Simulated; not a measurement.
# Lattice dynamics of TaS2 (R3m), part 2 of 2

Task: relax TaS2 (R3m), then find its harmonic phonons.

DFT PBEsol, scalar-relativistic, plane waves, PAW.

So far: The starting structure; Relaxation. The relaxed cell has a = 3.294, c = 18.443 Å (conventional setting).

## (3) Relaxing to small forces for the phonons

Phonons need a cell at rest on their own settings, so the relaxation is repeated with tight tolerances on forces and stress, using the mesh and the filling of the phonon run that follows.

Input file input.yaml:

```yaml
crystal:
  lattice:
    - [1.6468979763, 0.9508369899, 6.1476971222]
    - [-1.6468979763, 0.9508369899, 6.1476971222]
    - [0.0, -1.9016739799, 6.1476971222]
  atoms:
    - { symbol: Ta, position: [0.8332911572, 0.8332911572, 0.8332911572] }
    - { symbol: S, position: [0.4153091471, 0.4153091471, 0.4153091471] }
    - { symbol: S, position: [0.5843996958, 0.5843996958, 0.5843996958] }
kpoints:
  mp_grid: { grid: [18, 18, 18] }
hamiltonian:
  xc: pbesol
scf:
  occupations: { method: methfessel_paxton, width: 0.2 }
output:
  forces: true
  stress: true
  eigenvalues: true
relax:
  adjacent_minimum: "off"
  f_tol: 0.001
  max_steps: 60
  cell: { stress_tol: 0.01 }
```

The run is started by

```console
$ dft run input.yaml --threads 8 --pin off --max-ram 14336MiB --backend cpu --events-out ev --progress --plain --runs-dir out
```

Numbers of over 12 decimals in the logs are rounded to 6 here.

The program printed:

```text
[...]
Crystal: 3 atoms, lattice volume = 57.761 Å³
Basis set: ecut = 420 eV, 1137 PW (Γ), FFT grids on a1−a3, a2−a3, a3, exchange–correlation on 48×48×90 points (8 copies of the dense FFT grid, shifted against one another)
Bands: 17, of which v1, the nominal top of the filled ones, is band 13 counted from 1 (12 counted from 0)
Symmetry: 6 space group operations
[...]
--- Relaxed structure (3 steps of the walk, 2 accepted, 1 SCFs on fresh bases) ---
[...]
cell:  # Å, volume = 57.7421 Å³
    - [1.646723, 0.950736, 6.146974]
    - [-1.646723, 0.950736, 6.146974]
    - [0, -1.901471, 6.146974]
  atoms:
    - { symbol: Ta, position: [0.833283, 0.833283, 0.833283] }
    - { symbol: S, position: [0.415294, 0.415294, 0.415294] }
    - { symbol: S, position: [0.584422, 0.584422, 0.584422] }
[key lines of the parts left out:]
SCF converged after 6 iterations
Free energy (F): -11579.640348 eV
Fermi energy:    9.533242 eV
P = ⅓ Tr σ = 0.0003 GPa (0.003 kbar)
```

The job ended after 33 s (8 threads of Arm Neoverse V1, shared host; peak memory 0.97 GiB; 4.3 min of CPU time).

Little changed from the start: no atom moved by 0.005 Å and no cell edge by 0.1 %.

This step gave:

- pressure: 3.06e-4 GPa

The largest force component left is 0.81 meV/Å and the pressure is 0.000 GPa, within the tolerances set. The cell now holds 19.25 Å³/atom.

## (4) Modes at Γ

The zone centre is the only wavevector solved here; it holds the modes that light can see, as far as symmetry allows. No field response is asked, since the mesh shows no gap.

input.yaml, the sections that differ from step 3:

```yaml
crystal:
  lattice:
    - [1.6467225611, 0.9507357139, 6.1469736344]
    - [-1.6467225611, 0.9507357139, 6.1469736344]
    - [0.0, -1.9014714279, 6.1469736344]
  atoms:
    - { symbol: Ta, position: [0.8332832662, 0.8332832662, 0.8332832662] }
    - { symbol: S, position: [0.4152943671, 0.4152943671, 0.4152943671] }
    - { symbol: S, position: [0.5844223668, 0.5844223668, 0.5844223668] }
output:
  eigenvalues: true
phonons:
  method: dfpt
# kpoints, hamiltonian, scf: as in step 3
# relax: removed
```

The program printed:

```text
[...]
Crystal: 3 atoms, lattice volume = 57.742 Å³
Basis set: ecut = 420 eV, 1137 PW (Γ), exchange–correlation on 90×90×90 points (8 copies of the dense FFT grid, shifted against one another)
Bands: 17, of which v1, the nominal top of the filled ones, is band 13 counted from 1 (12 counted from 0)
Symmetry: 6 space group operations
k-points: 1550 of 5832 (irreducible under 2 space group operations, time reversal used)
[...]
SCF iter   1: F=—  HF=-11579.643321 eV  |F-HF|=—  |Δ(HF+E_count)|=         —  Δρ=6.18e-3  dr2=3.54e-2  ethr=1.77e-3  ⟨swp⟩=5.0  Hψ=141851  notcnv=0
[...]
SCF iter  10: F=-11579.640348 eV  HF=-11579.640348 eV  |F-HF|=1.82e-12  |Δ(HF+E_count)|=  1.27e-11  S|Δr|=    0.00e0  Δρ=3.94e-8  dr2=4.99e-13  ethr=1.00e-12  ⟨swp⟩=6.0  Hψ=117703  notcnv=0
SCF 1 converged in 10 iterations: F = -11579.640348 eV  dr2 = 4.99e-13
[...]
DFPT response loops at Γ: preconditioner auto → Kerker (q_TF=auto, 2.373 Å⁻¹) (partly filled bands, converged f_vac=0.014); β = 1.00, the filter's whole step (`scf.mixing.beta` (0.50) is not read by the response loops under this deck's `scf.mixing.preconditioner`; to damp them name `kerker` or `kerker_dos`, under which they read `scf.mixing.beta`, and type it under 1.00, their step now; both keys bind the ground state too); Broyden in place of MSR1
SCF converged after 10 iterations
[...]
Free energy (F): -11579.640348 eV
[...]
Internal energy: -11579.637425 eV  (E = F + TS)
E sigma→0 (E₀):  -11579.639617 eV
Entropy (-TS):   -0.002923 eV (-0.974 meV/atom)
Fermi energy:    9.533242 eV
[...]
--- Band table (eV; the first three rows and the last of 1550) ---
  k-point 0: bands = [... 9 lower, 8.2809, 8.2809, 9.2210, 10.1283, 12.8443, 12.8443, 13.0912, 13.0912]
  k-point 1: bands = [... 9 lower, 8.1122, 8.2021, 9.2452, 10.1329, 12.8315, 12.9340, 12.9583, 13.0725]
  k-point 2: bands = [... 9 lower, 7.7197, 7.9929, 9.2216, 10.1058, 12.6226, 12.9206, 12.9711, 13.2284]
  k-point 1549: bands = [... 9 lower, 7.1187, 8.3344, 8.3344, 11.1714, 12.8949, 12.8949, 12.9783, 12.9783]
--- Phonons (Γ-DFPT): 6 representative perturbations + reference, on 1550 of 5832 k-points (Σ response iterations 18) ---
  k mesh reduced under 2 symmetry operations, with k and −k counted as one. Each operation leaves every solved perturbation unchanged. A smaller set is not used because it would not reduce the number of displacements times k-points to solve
  ASR residual: 2.440e-5 → 0.000e0 eV/Å²; symmetrization residual: 7.548e-6 eV/Å²
  ASR residual per site (eV/Å²): 2.44e-5 4.04e-6 7.26e-6
  Γ frequencies (cm⁻¹): 0.00 0.00 0.00 228.81 228.81 289.52 289.52 353.31 393.38
  non-analytic LO–TO correction: not included (Born effective charges unavailable; polar crystals: no LO–TO splitting at Γ)
```

Run time: 4.3 min. Hardware: 8 threads; peak memory 4.3 GiB.

Reading the cycles: dr2 is the Hartree energy of the density residual (eV), the measure of convergence; HF is the Harris–Foulkes estimate of the energy, which meets the free energy F at convergence.

Numbers from this step:

* sum-rule residual before enforcement: 2.44e-5 eV/Å²
* point group: 3m
* highest optical mode at the zone centre (no LO-TO term): 393.4 cm⁻¹
* lowest optical zone-centre mode: 228.8 cm⁻¹

Patterns of degenerate modes are one choice out of their space. The modes at Γ (shares of kinetic energy by element, %):

| mode | frequency (cm⁻¹) | symmetry | Ta % | S % |
| --- | --- | --- | --- | --- |
| 1 | 0.0 | acoustic | 74 | 26 |
| 2 | 0.0 | acoustic | 74 | 26 |
| 3 | 0.0 | acoustic | 74 | 26 |
| 4 | 228.8 | E | 0 | 100 |
| 5 | 228.8 | E | 0 | 100 |
| 6 | 289.5 | E | 26 | 74 |
| 7 | 289.5 | E | 26 | 74 |
| 8 | 353.3 | A1 | 26 | 74 |
| 9 | 393.4 | A1 | 0 | 100 |

Displacements in mode 4 (228.8 cm⁻¹), the largest set to 1:
```
Ta1  0.00  0.00  0.00
S2   0.00  1.00  0.00
S3   0.00 -1.00  0.00
```

Displacements in mode 9 (393.4 cm⁻¹), the largest set to 1:
```
Ta1  0.00  0.00  0.00
S2   0.00  0.00 -0.98
S3   0.00  0.00  1.00
```

Before it was imposed, the acoustic sum rule was missed by 2.4e-5 eV/Å². Small misses are needed for a sound result but don't prove that mesh and cutoff are converged. The lowest optical mode is real, 229 cm⁻¹.

## (5) Outcome

```yaml
space_group_after_relaxation_within_0p01_a: R3m
volume_per_atom: 19.2 Å³
electronic_character: no gap on this mesh
highest_optical_mode_at_the_zone_centre_no_lo_to_term: 393 cm⁻¹
lowest_optical_zone_centre_mode: 229 cm⁻¹
imaginary_modes_at_gamma_the_only_wavevector_solved: none
```

The structure is stable against zone-centre distortions, since no mode there is imaginary; other wavevectors were not solved, so zone-boundary instabilities are untested. The optical modes at Γ span 229 to 393 cm⁻¹. No dispersion was computed. The highest mode in this list at Γ, 393.4 cm⁻¹, is mostly motion of S (100 % of the kinetic energy). With no gap, or one that is small against the smearing, the frequencies hang on the k mesh and the smearing, most of all near Kohn anomalies. The phonon runs are without spin polarisation, although the cell has an odd electron count. Spin-orbit coupling is left out, which can matter for the heavy elements here. These are harmonic frequencies at zero temperature: anharmonic shifts, linewidths and thermal expansion are left out.

[Logs are printed without paths, hosts, clocks, repeated set-up lines and the standing remarks that a program may print on its own settings, such as how far it seeks lower states.]

[Hosts, paths, dates, database ids (printed as entryN), source tags and the programs' standing remarks are cut or masked in the printed files.]
